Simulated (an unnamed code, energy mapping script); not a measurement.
## Spin model of GdIn from collinear orders

How strongly do the moments of GdIn couple under LDA? The plan is to run several orders and fit a Heisenberg model.

Calculated with the unnamed code; LDA; plane waves, collinear spin, no spin–orbit coupling.

Most raw output is cut from this account.

In doubt: warnings of the run leave room for a lower electronic state (steps 3, 5, 9, 11), so energies may not be the lowest and differences between runs may mislead.

### Step 1. The structure

It takes space group P4/mmm (No. 123, tetragonal). Conventional cell: a = 3.830 Å, b = 3.830 Å, c = 3.640 Å, α = 90.00°, β = 90.00°, γ = 90.00°. Gd has 8 In at 3.26 Å and 2 Gd at 3.64 Å nearest. Nearest to In lie 8 Gd at 3.26 Å and 2 In at 3.64 Å. Farther neighbours are not listed.

A plain semilocal functional is the cheapest rung. It tends to spread open shells too far.

### Step 2. Run 1 (parallel; cell A, 4 atoms)

Each cell gets its own parallel run on the same mesh, so that most of the mesh error cancels in the differences.

Input file input.yaml:

```yaml
crystal:
  lattice:
    - [3.83, 0.0, 0.0]
    - [0.0, 3.83, 3.64]
    - [0.0, -3.83, 3.64]
  atoms:
    - { symbol: Gd, position: [0.0, 0.0, 0.0], spin: 7.0 }
    - { symbol: Gd, position: [0.0, 0.5, 0.5], spin: 7.0 }
    - { symbol: In, position: [0.5, 0.5, 0.0] }
    - { symbol: In, position: [0.5, 0.0, 0.5] }
magnetization:
  spin_polarized: true
kpoints:
  mp_grid: { grid: [10, 8, 8] }
hamiltonian:
  xc: lda
scf:
  occupations: { method: fermi_dirac, width: 0.1 }
output:
  eigenvalues: true
```

On the command line:

```
> dft run input.yaml --threads 4 --pin off --max-ram 8192MiB --backend cpu --events-out ev --progress --plain --runs-dir out
```

Run time: 29 s. Hardware: 4 threads of Arm Neoverse V2, shared host; peak memory 1 GiB.

Spin moment in the sphere by atom:

| atom | spin moment in the sphere (μB) |
| --- | --- |
| Gd1 | 6.99 |
| Gd2 | 6.99 |
| In3 | -0.02 |
| In4 | -0.02 |

The run ends ferromagnetic.

### Step 3. Order 2: compensated +−, cell A of 4 atoms

This order reverses 2 of the 2 neighbours at 3.64 Å, 2 of the 4 neighbours at 3.83 Å and 4 of the 8 neighbours at 5.28 Å, counted for an average magnetic atom.

Changes to input.yaml since step 2:

```diff
@@ -7,3 +7,3 @@
     - { symbol: Gd, position: [0.0, 0.0, 0.0], spin: 7.0 }
-    - { symbol: Gd, position: [0.0, 0.5, 0.5], spin: 7.0 }
+    - { symbol: Gd, position: [0.0, 0.5, 0.5], spin: -7.0 }
     - { symbol: In, position: [0.5, 0.5, 0.0] }
```

Elapsed: 15 s, on 4 threads; peak memory 1 GiB; 59 s of CPU time.

Spin moment in the sphere by atom:

| atom | spin moment in the sphere (μB) |
| --- | --- |
| Gd1 | 6.97 |
| Gd2 | -6.97 |
| In3 | 0.00 |
| In4 | 0.00 |

The run ends antiferromagnetic, 25.86 meV a magnetic atom above the parallel order of its cell (energies taken at zero occupation width, not the printed F).

### Step 4. Parallel start in cell B (4 atoms)

A new cell needs its own zero of energy.

This run holds the same structure in another cell (a 3.830 → 5.284 Å, β 90.0 → 118.3°, γ 90.0 → 118.3°).

input.yaml, the sections that differ from step 3:

```yaml
crystal:
  lattice:
    - [3.83, 0.0, 3.64]
    - [0.0, -3.83, -3.64]
    - [0.0, 3.83, -3.64]
  atoms:
    - { symbol: Gd, position: [0.0, 0.5, 0.5], spin: 7.0 }
    - { symbol: Gd, position: [0.0, 0.0, 0.0], spin: 7.0 }
    - { symbol: In, position: [0.5, 0.25, 0.75] }
    - { symbol: In, position: [0.5, 0.75, 0.25] }
kpoints:
  mp_grid: { grid: [10, 10, 10] }
# magnetization, hamiltonian, scf, output: as in step 3
```

The job ended after 22 s (4 threads; peak memory 0.92 GiB; 82 s of CPU time).

The run ends ferromagnetic. For each magnetic atom its energy differs from the parallel run of the first cell by -0.94 meV, an error that one common reference would have brought in.

### Step 5. Run 4 (compensated +−; cell B, 4 atoms)

This order reverses 2 of the 2 neighbours at 3.64 Å, 4 of the 4 neighbours at 3.83 Å and 0 of the 8 neighbours at 5.28 Å, counted for an average magnetic atom.

Changes to input.yaml since step 4:

```diff
@@ -7,3 +7,3 @@
     - { symbol: Gd, position: [0.0, 0.5, 0.5], spin: 7.0 }
-    - { symbol: Gd, position: [0.0, 0.0, 0.0], spin: 7.0 }
+    - { symbol: Gd, position: [0.0, 0.0, 0.0], spin: -7.0 }
     - { symbol: In, position: [0.5, 0.25, 0.75] }
```

It took 13 s on 4 threads; peak memory 0.9 GiB.

The run ends antiferromagnetic, 25.03 meV a magnetic atom above the parallel order of its cell (energies taken at zero occupation width, not the printed F).

### Step 6. Run 5 (parallel; cell C, 4 atoms)

This run holds the same structure in another cell (a 5.284 → 3.640 Å, b 5.284 → 3.830 Å, c 5.284 → 7.660 Å, α 92.9 → 90.0°, β 118.3 → 90.0°, γ 118.3 → 90.0°).

input.yaml, the sections that differ from step 5:

```yaml
crystal:
  lattice:
    - [0.0, 0.0, 3.64]
    - [3.83, 0.0, 0.0]
    - [0.0, 7.66, 0.0]
  atoms:
    - { symbol: Gd, position: [0.0, 0.0, 0.0], spin: 7.0 }
    - { symbol: Gd, position: [0.0, 0.0, 0.5], spin: 7.0 }
    - { symbol: In, position: [0.5, 0.5, 0.25] }
    - { symbol: In, position: [0.5, 0.5, 0.75] }
kpoints:
  mp_grid: { grid: [11, 10, 5] }
# magnetization, hamiltonian, scf, output: as in step 5
```

The job ended after 20 s (4 threads; peak memory 0.94 GiB).

The run ends ferromagnetic. For each magnetic atom its energy differs from the parallel run of the first cell by 0.33 meV, an error that one common reference would have brought in.

### Step 7. Order 6: compensated +−, cell C of 4 atoms

This order reverses 0 of the 2 neighbours at 3.64 Å, 2 of the 4 neighbours at 3.83 Å and 4 of the 8 neighbours at 5.28 Å, counted for an average magnetic atom.

Changes to input.yaml since step 6:

```diff
@@ -7,3 +7,3 @@
     - { symbol: Gd, position: [0.0, 0.0, 0.0], spin: 7.0 }
-    - { symbol: Gd, position: [0.0, 0.0, 0.5], spin: 7.0 }
+    - { symbol: Gd, position: [0.0, 0.0, 0.5], spin: -7.0 }
     - { symbol: In, position: [0.5, 0.5, 0.25] }
```

It took 13 s on 4 threads; peak memory 0.92 GiB.

The run ends antiferromagnetic, 9.90 meV a magnetic atom below the parallel order of its cell (energies taken at zero occupation width, not the printed F).

### Step 8. Order 7: parallel, cell D of 4 atoms

The parallel order again, as the reference for this cell.

This run holds the same structure in another cell (a 3.640 → 3.830 Å, c 7.660 → 7.280 Å).

input.yaml, the sections that differ from step 7:

```yaml
crystal:
  lattice:
    - [3.83, 0.0, 0.0]
    - [0.0, 3.83, 0.0]
    - [0.0, 0.0, 7.28]
  atoms:
    - { symbol: Gd, position: [0.0, 0.0, 0.0], spin: 7.0 }
    - { symbol: Gd, position: [0.0, 0.0, 0.5], spin: 7.0 }
    - { symbol: In, position: [0.5, 0.5, 0.25] }
    - { symbol: In, position: [0.5, 0.5, 0.75] }
kpoints:
  mp_grid: { grid: [10, 10, 6] }
# magnetization, hamiltonian, scf, output: as in step 7
```

The job ended after 15 s (4 threads; peak memory 0.81 GiB; 58 s of CPU time).

The run ends ferromagnetic. For each magnetic atom its energy differs from the parallel run of the first cell by -0.01 meV, an error that one common reference would have brought in.

### Step 9. Run 8 (compensated +−; cell D, 4 atoms)

This order reverses 2 of the 2 neighbours at 3.64 Å, 0 of the 4 neighbours at 3.83 Å and 8 of the 8 neighbours at 5.28 Å, counted for an average magnetic atom.

Changes to input.yaml since step 8:

```diff
@@ -7,3 +7,3 @@
     - { symbol: Gd, position: [0.0, 0.0, 0.0], spin: 7.0 }
-    - { symbol: Gd, position: [0.0, 0.0, 0.5], spin: 7.0 }
+    - { symbol: Gd, position: [0.0, 0.0, 0.5], spin: -7.0 }
     - { symbol: In, position: [0.5, 0.5, 0.25] }
```

It took 11 s on 4 threads; peak memory 0.81 GiB.

The run ends antiferromagnetic, 0.23 meV a magnetic atom below the parallel order of its cell (energies taken at zero occupation width, not the printed F).

### Step 10. Order 9: parallel, cell E of 4 atoms

This run holds the same structure in another cell (a 3.830 → 3.640 Å, b 3.830 → 5.416 Å, c 7.280 → 5.416 Å).

input.yaml, the sections that differ from step 9:

```yaml
crystal:
  lattice:
    - [0.0, 0.0, -3.64]
    - [3.83, 3.83, 0.0]
    - [3.83, -3.83, 0.0]
  atoms:
    - { symbol: Gd, position: [0.0, 0.0, 0.0], spin: 7.0 }
    - { symbol: Gd, position: [0.0, 0.5, 0.5], spin: 7.0 }
    - { symbol: In, position: [0.5, 0.5, 0.0] }
    - { symbol: In, position: [0.5, 0.0, 0.5] }
kpoints:
  mp_grid: { grid: [11, 7, 7] }
# magnetization, hamiltonian, scf, output: as in step 9
```

Elapsed: 12 s, on 4 threads; peak memory 0.7 GiB; 45 s of CPU time.

The run ends ferromagnetic. For each magnetic atom its energy differs from the parallel run of the first cell by -0.10 meV, an error that one common reference would have brought in.

### Step 11. Run 10 (compensated +−; cell E, 4 atoms)

This order reverses 0 of the 2 neighbours at 3.64 Å, 4 of the 4 neighbours at 3.83 Å and 8 of the 8 neighbours at 5.28 Å, counted for an average magnetic atom.

Changes to input.yaml since step 10:

```diff
@@ -7,3 +7,3 @@
     - { symbol: Gd, position: [0.0, 0.0, 0.0], spin: 7.0 }
-    - { symbol: Gd, position: [0.0, 0.5, 0.5], spin: 7.0 }
+    - { symbol: Gd, position: [0.0, 0.5, 0.5], spin: -7.0 }
     - { symbol: In, position: [0.5, 0.5, 0.0] }
```

It took 8.1 s on 4 threads; peak memory 0.7 GiB.

The run ends antiferromagnetic, 18.25 meV a magnetic atom above the parallel order of its cell (energies taken at zero occupation width, not the printed F).

### Step 12. From energies to couplings

Each energy difference is a sum of couplings weighted by the pairs that the order reverses. A few near shells are fitted to the differences by least squares. Energies are those extrapolated to zero occupation width, not the free energies F.

Energies from the parallel order of the same cell:

| order | atoms | energy (meV a magnetic atom) | moments (μB) | moments kept as typed | opposed neighbours at 3.64, 3.83, 5.28 Å |
| --- | --- | --- | --- | --- | --- |
| parallel in cell A | 4 | 0.00 | 6.99 | yes | 0, 0, 0 |
| compensated +− in cell A | 4 | 25.86 | 6.97 | yes | 2, 2, 4 |
| parallel in cell B | 4 | 0.00 | 6.99 | yes | 0, 0, 0 |
| compensated +− in cell B | 4 | 25.03 | 6.95 | yes | 2, 4, 0 |
| parallel in cell C | 4 | 0.00 | 6.99 | yes | 0, 0, 0 |
| compensated +− in cell C | 4 | -9.90 | 7.03 | yes | 0, 2, 4 |
| parallel in cell D | 4 | 0.00 | 6.99 | yes | 0, 0, 0 |
| compensated +− in cell D | 4 | -0.23 | 7.01 | yes | 2, 0, 8 |
| parallel in cell E | 4 | 0.00 | 6.99 | yes | 0, 0, 0 |
| compensated +− in cell E | 4 | 18.25 | 7.00 | yes | 0, 4, 8 |

Couplings from the energies, with E = −Σ J e·e over ordered pairs:

| pair | distance (Å) | neighbours | J (meV) |
| --- | --- | --- | --- |
| Gd–Gd | 3.64 | 2 | 3.03 |
| Gd–Gd | 3.83 | 4 | 2.35 |
| Gd–Gd | 5.28 | 8 | -0.403 |
| Gd–Gd | 5.42 | 4 | -0.533 |

These orders cannot tell some unfitted shells from fitted ones: the value at 3.83 Å holds J(3.83) + 2 J(8.23); other unfitted shells add to the values wholly or in part.

Adding the shell at 6.53 Å gives 4.9, 2.7, -0.22, -0.35 and -1.0 meV, an exact solve that tests nothing.

Limits of this fit: it misses the energies by up to 12 meV, so no temperature is drawn.

### Step 13. Against another level

The first set of orders, under PBE+U (6 eV), took 12 min of CPU time summed over its finished orders (seed run apart), these 9.9 min.

| quantity | this set | first set |
| --- | --- | --- |
| J at 3.64 Å, meV | 3.03 | 2.70 |
| J at 3.83 Å, meV | 2.35 | 0.623 |
| J at 5.28 Å, meV | -0.403 | -1.82 |
| J at 5.42 Å, meV | -0.533 | -1.45 |

The coupling that led in the first set goes from 2.70 to 3.03 meV.

### Step 14. What came out

| Quantity | Value |
| --- | --- |
| lowest order tried | compensated +− in cell C |
| largest fitted value (a combination of shells), Gd–Gd at 3.64 Å | 3.03 meV |

**Reading.** Of the orders tried, GdIn prefers the order “compensated +− in cell C” under LDA, with 0 of 2 neighbours at 3.64 Å, 2 of 4 neighbours at 3.83 Å and 4 of 8 neighbours at 5.28 Å opposed. The coupling at 3.64 Å is 1.1 times that of the first set, at 0.86 times the CPU time. The largest fitted coupling is the Gd–Gd pair at 3.64 Å, ferromagnetic at 3.0 meV. The orders also reverse pairs at 6.53 Å, which are not fitted, so the fitted values hold their part too. No fitted order reverses the pairs at 7.28 Å, so their coupling is unknown and is set to zero in the model. With 5 differences for 4 couplings the fit misses by 12 meV at most, which is not small: farther shells, terms beyond the Heisenberg form or the mesh can cause that. In the fitted orders moments change by up to 0.62 % against the parallel run of the same cell, so their size stays put. Every order is gapless on its mesh at this level. In a metal exchange reaches farther, and a short model of fixed moments is less apt.

1 further run of the session is left out of this account and of its counts and ranges: runs hit by known faults of a program or its files, repeats, responses too ill-conditioned to give a U, cells squeezed past sense, harmless faults, or fits whose shells could not be counted again from the structure.

[Logs and program files are shortened in this print: banners, set-up blocks, solver, clock and traceback lines can be left out without a mark of their own.]

[Logs are printed without paths, hosts, clocks, repeated set-up lines and the standing remarks that a program may print on its own settings, such as how far it seeks lower states.]

[Hosts, paths, dates, database ids (printed as entryN), source tags and the programs' standing remarks are cut or masked in the printed files.]

[Where a cell is said to come from a database of computed structures, the database is the Materials Project.]
